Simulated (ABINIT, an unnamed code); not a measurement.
**Converging GW for TePb (Fm-3m) in ABINIT**

Aim: raise bands and screening cutoff together for TePb (Fm-3m) and follow gap and time.

Program: ABINIT 10.8.3. Level of theory: LDA and many-body steps on it, plane waves. Results are calculated unless marked as measured.

## Step 1: The starting structure

The structure is cubic, space group Fm-3m (No. 225). Conventional cell: a = 6.462 Å, b = 6.462 Å, c = 6.462 Å, α = 90.00°, β = 90.00°, γ = 90.00°. Te has 6 Pb at 3.23 Å nearest. Pb has 6 Te at 3.23 Å nearest. Farther neighbours and most contacts between anions are not listed.

The cell and positions come from the Crystallography Open Database and are kept as given unless a step says otherwise. Spin-orbit coupling is left out unless a step names it.

## Step 2: Empty states on the mesh, 4×4×4 mesh, 132 bands

This step: ABINIT 10.8.3; DFT, LDA, plane waves, norm-conserving pseudopotentials.

The sums over transitions need many empty states on a uniform mesh; this step solves for them.

run.abi reads:

```
acell 3*1.0 Angstrom
rprim 
  -0.000000000000 3.231000000000 3.231000000000
  3.231000000000 0.000000000000 3.231000000000
  3.231000000000 3.231000000000 0.000000000000
ntypat 2
znucl 52 82
natom 2
typat 1 2
xred 
  0.500000000000 0.500000000000 0.500000000000
  0.000000000000 -0.000000000000 -0.000000000000
pp_dirpath "pseudos"
pseudos "Te.upf, Pb.upf"
ecut 34
ngkpt 4 4 4
nshiftk 1
shiftk 0 0 0
kptopt 1
chksymbreak 0
irdden 1
istwfk *1
nband 132
prtvol 0
optdriver 6
gwr_task "HDIAGO"
paral_kgb 0
occopt 1
indata_prefix "in"
outdata_prefix "out"
tmpdata_prefix "tmp"
```

On the command line:

```sh
$ OMP_NUM_THREADS=1 mpirun -n 4 abinit run.abi > log
```

The program printed:

```text
.Version 10.8.3 of ABINIT. v10.8.2 released Aug 2026.

 Symmetries : space group Fm -3 m (#225); Bravais cF (face-center cubic)
[... echo of the input left out ...]
== DATASET  1 ==================================================================
-   mpi_nproc: 4, omp_nthreads: 1 (-1 if OMP is not activated)

--- !DatasetInfo
iteration_state: {dtset: 1, }
dimensions: {natom: 2, nkpt: 8, mband: 132, nsppol: 1, nspinor: 1, nspden: 1, mpw: 4338, }
cutoff_energies: {ecut:  34.0, pawecutdg:  -1.0, }
[...]
Direct band gap semiconductor
 Fundamental gap:     0.655 (eV)
   VBM:     3.875 (eV) at k: [ 5.0000E-01,  0.0000E+00,  0.0000E+00]
   CBM:     4.531 (eV) at k: [ 5.0000E-01,  0.0000E+00,  0.0000E+00]
 Direct gap:         0.655 (eV) at k: [ 5.0000E-01,  0.0000E+00,  0.0000E+00]

== END DATASET(S) ==============================================================
================================================================================

 -outvars: echo values of variables after computation  --------
           etotal      0.0000000000E+00
            nband         132
             nkpt           8
          spgroup         225
 [... the other variables as echoed above ...]

 Calculation completed.
```

Elapsed: 1.9 min, on 4 MPI ranks of Arm Neoverse V1, shared host; peak memory 4.2 GiB; 7.5 min of CPU time.

Numbers from this step:

* gap: 0.6554 eV
* k of the valence top: 0.5, 0, 0
* k of the conduction bottom: 0.5, 0, 0
* least direct gap: 0.6554 eV
* k points computed: 8
* lowest point of the top converged band, above the valence top: 71.5173 eV

On this mesh the gap is 0.655 eV.

The density comes from a self-consistent run that is not shown.

## Step 3: Screening, 4×4×4 mesh, 28 bands, screening to 62.6 eV

The RPA dielectric matrix is built and inverted for each q.

This step: RPA screening on LDA, plane waves, norm-conserving pseudopotentials.

Edit run.abi of step 2 so:

```diff
@@ -20,10 +20,11 @@
 chksymbreak 0
-irdden 1
 istwfk *1
-nband 132
-prtvol 0
-optdriver 6
-gwr_task "HDIAGO"
-paral_kgb 0
 occopt 1
+irdwfk 1
+optdriver 3
+nband 28
+ecuteps 2.3
+inclvkb 2
+awtr 1
+symchi 1
 indata_prefix "in"
```

The program printed:

```text
.Version 10.8.3 of ABINIT. v10.8.2 released Aug 2026.

 Symmetries : space group Fm -3 m (#225); Bravais cF (face-center cubic)
[... echo of the input left out ...]
== DATASET  1 ==================================================================
-   mpi_nproc: 4, omp_nthreads: 1 (-1 if OMP is not activated)

--- !DatasetInfo
iteration_state: {dtset: 1, }
dimensions: {natom: 2, nkpt: 8, mband: 28, nsppol: 1, nspinor: 1, nspden: 1, mpw: 4338, }
cutoff_energies: {ecut:  34.0, pawecutdg:  -1.0, }
electrons: {nelect:   3.00000000E+01, charge:   0.00000000E+00, occopt:   1.00000000E+00, tsmear:   1.00000000E-02, }

 SCREENING: Calculation of the susceptibility and dielectric matrices

 Based on a program developped by R.W. Godby, V. Olevano, G. Onida, and L. Reining.
 Incorporated in ABINIT by V. Olevano, G.-M. Rignanese, and M. Torrent.
.Using double precision arithmetic ; gwpc =  8

[... cell and pseudopotentials left out ...]
--------------------------------------------------------------------------------

 ==== K-mesh for the wavefunctions ====
 Number of points in the irreducible wedge :     8
[... list of points left out ...]
 Together with 48 symmetry operations and time-reversal symmetry
 yields    64 points in the full Brillouin Zone.

 ==== Q-mesh for the screening function ====
 Number of points in the irreducible wedge :     8
[... list of points left out ...]
 Together with 48 symmetry operations and time-reversal symmetry
 yields    64 points in the full Brillouin Zone.

 setmesh: FFT mesh size selected  =    30x   30x   30
          total number of points  =        27000

 vcoul_init : cutoff-mode = AUXILIARY_FUNCTION
 q-points for optical limit:   1
     1)      0.000010    0.000020    0.000030

- screening: taking advantage of time-reversal symmetry
- Maximum band index for partially occupied states nbvw = 15
- Remaining bands to be divided among processors   nbcw = 13
- Number of bands treated by each node ~3

 Number of electrons calculated from density =   30.0000; Expected =   30.0000
 average of density, n =  0.065900
 r_s =    1.5358
 omega_plasma =   24.7627 [eV]

 calculating chi0 at frequencies [eV] :
  1    0.000000E+00    0.000000E+00
  2    0.000000E+00    2.476267E+01

--------------------------------------------------------------------------------
  q-point number  1        q = ( 0.000000, 0.000000, 0.000000) [r.l.u.]
--------------------------------------------------------------------------------
[... chi0 elements left out ...]
 For q-point:  0.000010 0.000020 0.000030
  dielectric constant =  43.5494
  dielectric constant without local fields =  47.0248

  Average fulfillment of the sum rule on Im[epsilon] for q-point    1 :     19.43  [%]
[... wings left out ...]
  q-point number  2        q = ( 0.250000, 0.000000, 0.000000) [r.l.u.]
--------------------------------------------------------------------------------
[... chi0 elements left out ...]
  Average fulfillment of the sum rule on Im[epsilon] for q-point    2 :     40.58  [%]

 [... 6 further q-points ...]
```

Elapsed: 7.4 s, on 4 MPI ranks; peak memory 0.64 GiB; 29 s of CPU time.

This step gave:

* ε∞ with local fields, on this mesh, along the program's q direction: 43.55
* the same without local fields: 47.02
* plasma frequency: 24.76 eV
* plane waves in the screening matrix: 65

Local fields lower ε∞ by 7 %.

## Step 4: 28 bands, 62.6 eV

The self-energy is evaluated for the states that the input lists, and the levels follow from it, in one-shot runs by the linearised quasiparticle equation.

This step: G0W0 on LDA, plane waves, norm-conserving pseudopotentials.

Edit run.abi of step 3 so:

```diff
@@ -23,8 +23,17 @@
 irdwfk 1
-optdriver 3
+optdriver 4
 nband 28
+gwcalctyp 0
+ecutsigx 34
+symsigma 1
+nkptgw 2
+kptgw 
+  0.5000000000 0.0000000000 0.0000000000
+  0.0000000000 0.0000000000 0.0000000000
+bdgw 
+  13 18
+  13 18
 ecuteps 2.3
-inclvkb 2
-awtr 1
-symchi 1
+irdscr 1
+ppmodel 1
 indata_prefix "in"
```

The program printed:

```text
.Version 10.8.3 of ABINIT. v10.8.2 released Aug 2026.

 Symmetries : space group Fm -3 m (#225); Bravais cF (face-center cubic)
[... echo of the input left out ...]
== DATASET  1 ==================================================================
-   mpi_nproc: 4, omp_nthreads: 1 (-1 if OMP is not activated)

--- !DatasetInfo
iteration_state: {dtset: 1, }
dimensions: {natom: 2, nkpt: 8, mband: 28, nsppol: 1, nspinor: 1, nspden: 1, mpw: 4338, }
cutoff_energies: {ecut:  34.0, pawecutdg:  -1.0, }
electrons: {nelect:   3.00000000E+01, charge:   0.00000000E+00, occopt:   1.00000000E+00, tsmear:   1.00000000E-02, }

 SIGMA: Calculation of the GW corrections

 Based on a program developped by R.W. Godby, V. Olevano, G. Onida, and L. Reining.
 Incorporated in ABINIT by V. Olevano, G.-M. Rignanese, and M. Torrent.
.Using double precision arithmetic ; gwpc =  8

[... cell and pseudopotentials left out ...]
--------------------------------------------------------------------------------

 ==== K-mesh for the wavefunctions ====
 Number of points in the irreducible wedge :     8
[... list of points left out ...]
 Together with 48 symmetry operations and time-reversal symmetry
 yields    64 points in the full Brillouin Zone.

 ==== Q-mesh for screening function ====
 Number of points in the irreducible wedge :     8
[... list of points left out ...]
 Together with 48 symmetry operations and time-reversal symmetry
 yields    64 points in the full Brillouin Zone.

 vcoul_init : cutoff-mode = AUXILIARY_FUNCTION
 q-points for optical limit:   1
     1)      0.000010    0.000020    0.000030
 setmesh: FFT mesh size selected  =    45x   45x   45
          total number of points  =        91125

 Number of electrons calculated from density =   30.0000; Expected =   30.0000
 average of density, n =  0.065900
 r_s =    1.5358
 omega_plasma =   24.7627 [eV]

 === KS Band Gaps ===
  >>>> For spin  1
   Minimum direct gap =   0.6554 [eV], located at k-point      :   0.5000  0.0000  0.0000
   Fundamental gap    =   0.6554 [eV], Top of valence bands at :   0.5000  0.0000  0.0000
                                       Bottom of conduction at :   0.5000  0.0000  0.0000
 SIGMA fundamental parameters:
 PLASMON POLE MODEL  1
 number of plane-waves for SigmaX                 4285
 number of plane-waves for SigmaC and W             65
 number of plane-waves for wavefunctions          4285
 number of bands                                    28
 number of independent spin polarizations            1
 number of spinorial components                      1
 number of k-points in IBZ                           8
 number of q-points in IBZ                           8
 number of symmetry operations                      48
 number of k-points in BZ                           64
 number of q-points in BZ                           64
 number of frequencies for dSigma/dE                 9
 frequency step for dSigma/dE [eV]                0.25
 number of omega for Sigma on real axis              0
 max omega for Sigma on real axis  [eV]           0.00
 zcut for avoiding poles [eV]                     0.10

 EPSILON^-1 parameters (SCR file):
 dimension of the eps^-1 matrix on file             65
 dimension of the eps^-1 matrix used                65
 number of plane-waves for wavefunctions          4285
 number of bands                                    28
 number of q-points in IBZ                           8
 number of frequencies                               2
 number of real frequencies                          1
 number of imag frequencies                          1

 matrix elements of self-energy operator (all in [eV])

 Perturbative Calculation

--- !SelfEnergy_ee
iteration_state: {dtset: 1, }
kpoint     : [   0.500,    0.000,    0.000, ]
spin       : 1
KS_gap     :    0.655
QP_gap     :    0.921
Delta_QP_KS:    0.265
data: !SigmaeeData |
     Band     E0 <VxcDFT>   SigX SigC(E0)      Z dSigC/dE  Sig(E)    E-E0       E
       13   3.040 -12.065 -14.364   2.525   0.785  -0.275 -11.888   0.178   3.217
       14   3.040 -12.065 -14.364   2.525   0.785  -0.275 -11.888   0.178   3.217
       15   3.875 -12.386 -13.768   1.784   0.795  -0.258 -12.066   0.319   4.195
       16   4.531 -10.163  -7.236  -2.199   0.803  -0.245  -9.578   0.585   5.115
       17   5.112 -10.388  -7.611  -2.014   0.802  -0.247  -9.776   0.612   5.724
       18   5.112 -10.388  -7.611  -2.014   0.802  -0.247  -9.776   0.612   5.724

--- !SelfEnergy_ee
iteration_state: {dtset: 1, }
kpoint     : [   0.000,    0.000,    0.000, ]
spin       : 1
KS_gap     :    5.340
QP_gap     :    5.931
Delta_QP_KS:    0.591
data: !SigmaeeData |
     Band     E0 <VxcDFT>   SigX SigC(E0)      Z dSigC/dE  Sig(E)    E-E0       E
[...]
16   7.910 -11.177  -7.424  -2.901   0.785  -0.273 -10.508   0.670   8.580
       17   7.910 -11.177  -7.424  -2.901   0.785  -0.273 -10.508   0.670   8.580
       18   7.910 -11.177  -7.424  -2.901   0.785  -0.273 -10.508   0.670   8.580

== END DATASET(S) ==============================================================
================================================================================

 -outvars: echo values of variables after computation  --------
           etotal      0.0000000000E+00
            nband          28
             nkpt           8
          spgroup         225
 [... the other variables as echoed above ...]

 Calculation completed.
```

The job ended after 4.1 s (4 MPI ranks; peak memory 0.7 GiB; 16 s of CPU time).

Numbers from this step:

```
G0W0 gap on the points computed              : 0.9200 eV
starting gap on the mesh                     : 0.6554 eV
k of the valence top                         : 0.5, 0, 0
k of the conduction bottom                   : 0.5, 0, 0
Z at the valence top                         : 0.795
Z at the conduction bottom                   : 0.803
least direct G0W0 gap on the computed points : 0.9200 eV
```

The gap on the mesh goes from 0.66 eV to 0.92 eV, a correction of +0.26 eV.

## Step 5: Screening, 4×4×4 mesh, 59 bands, screening to 114.3 eV

This step: RPA screening on LDA, plane waves, norm-conserving pseudopotentials.

Edit run.abi of step 4 so:

```diff
@@ -23,17 +23,8 @@
 irdwfk 1
-optdriver 4
-nband 28
-gwcalctyp 0
-ecutsigx 34
-symsigma 1
-nkptgw 2
-kptgw 
-  0.5000000000 0.0000000000 0.0000000000
-  0.0000000000 0.0000000000 0.0000000000
-bdgw 
-  13 18
-  13 18
-ecuteps 2.3
-irdscr 1
-ppmodel 1
+optdriver 3
+nband 59
+ecuteps 4.2
+inclvkb 2
+awtr 1
+symchi 1
 indata_prefix "in"
```

The program printed:

```text
.Version 10.8.3 of ABINIT. v10.8.2 released Aug 2026.

 Symmetries : space group Fm -3 m (#225); Bravais cF (face-center cubic)
[... echo of the input left out ...]
== DATASET  1 ==================================================================
-   mpi_nproc: 4, omp_nthreads: 1 (-1 if OMP is not activated)

--- !DatasetInfo
iteration_state: {dtset: 1, }
dimensions: {natom: 2, nkpt: 8, mband: 59, nsppol: 1, nspinor: 1, nspden: 1, mpw: 4338, }
cutoff_energies: {ecut:  34.0, pawecutdg:  -1.0, }
electrons: {nelect:   3.00000000E+01, charge:   0.00000000E+00, occopt:   1.00000000E+00, tsmear:   1.00000000E-02, }

 SCREENING: Calculation of the susceptibility and dielectric matrices

 Based on a program developped by R.W. Godby, V. Olevano, G. Onida, and L. Reining.
 Incorporated in ABINIT by V. Olevano, G.-M. Rignanese, and M. Torrent.
.Using double precision arithmetic ; gwpc =  8

[... cell and pseudopotentials left out ...]
--------------------------------------------------------------------------------

 ==== K-mesh for the wavefunctions ====
 Number of points in the irreducible wedge :     8
[... list of points left out ...]
 Together with 48 symmetry operations and time-reversal symmetry
 yields    64 points in the full Brillouin Zone.

 ==== Q-mesh for the screening function ====
 Number of points in the irreducible wedge :     8
[... list of points left out ...]
 Together with 48 symmetry operations and time-reversal symmetry
 yields    64 points in the full Brillouin Zone.

 setmesh: FFT mesh size selected  =    30x   30x   30
          total number of points  =        27000

 vcoul_init : cutoff-mode = AUXILIARY_FUNCTION
 q-points for optical limit:   1
     1)      0.000010    0.000020    0.000030

- screening: taking advantage of time-reversal symmetry
- Maximum band index for partially occupied states nbvw = 15
- Remaining bands to be divided among processors   nbcw = 44
- Number of bands treated by each node ~11

 Number of electrons calculated from density =   30.0000; Expected =   30.0000
 average of density, n =  0.065900
 r_s =    1.5358
 omega_plasma =   24.7627 [eV]

 calculating chi0 at frequencies [eV] :
  1    0.000000E+00    0.000000E+00
  2    0.000000E+00    2.476267E+01

--------------------------------------------------------------------------------
  q-point number  1        q = ( 0.000000, 0.000000, 0.000000) [r.l.u.]
--------------------------------------------------------------------------------
[... chi0 elements left out ...]
 For q-point:  0.000010 0.000020 0.000030
  dielectric constant =  43.6835
  dielectric constant without local fields =  47.1419

  Average fulfillment of the sum rule on Im[epsilon] for q-point    1 :     51.61  [%]
[... wings left out ...]
  q-point number  2        q = ( 0.250000, 0.000000, 0.000000) [r.l.u.]
--------------------------------------------------------------------------------
[... chi0 elements left out ...]
  Average fulfillment of the sum rule on Im[epsilon] for q-point    2 :     73.84  [%]

 [... 6 further q-points ...]
```

It took 18 s on 4 MPI ranks; peak memory 0.77 GiB.

This step gave:

```
ε∞ with local fields, on this mesh, along the program's q direction : 43.68
the same without local fields                                       : 47.14
plasma frequency                                                    : 24.76 eV
plane waves in the screening matrix                                 : 169
```

(Part 1 of 2 ends here.)

[Paths, hosts, dates, memory and timing lines, banners, echoed tables and standing remarks are left out of the program output.]

[Logs are printed without paths, hosts, clocks, repeated set-up lines and the standing remarks that a program may print on its own settings, such as how far it seeks lower states.]

[Runs of the session that timed out or met a known fault of the program may be left out.]

[Hosts, paths, dates, database ids (printed as entryN), source tags and the programs' standing remarks are cut or masked in the printed files.]

[G0W0 gaps are taken among the corrected bands and points alone; a level outside them can change the order at an edge.]

[Where the unnamed code stands beside ABINIT at settings called matched, ABINIT's density can come from a denser mesh and the files from another edition; pairs whose starting gaps differed by over 0.03 eV were left out, so agreement reads better than it is.]
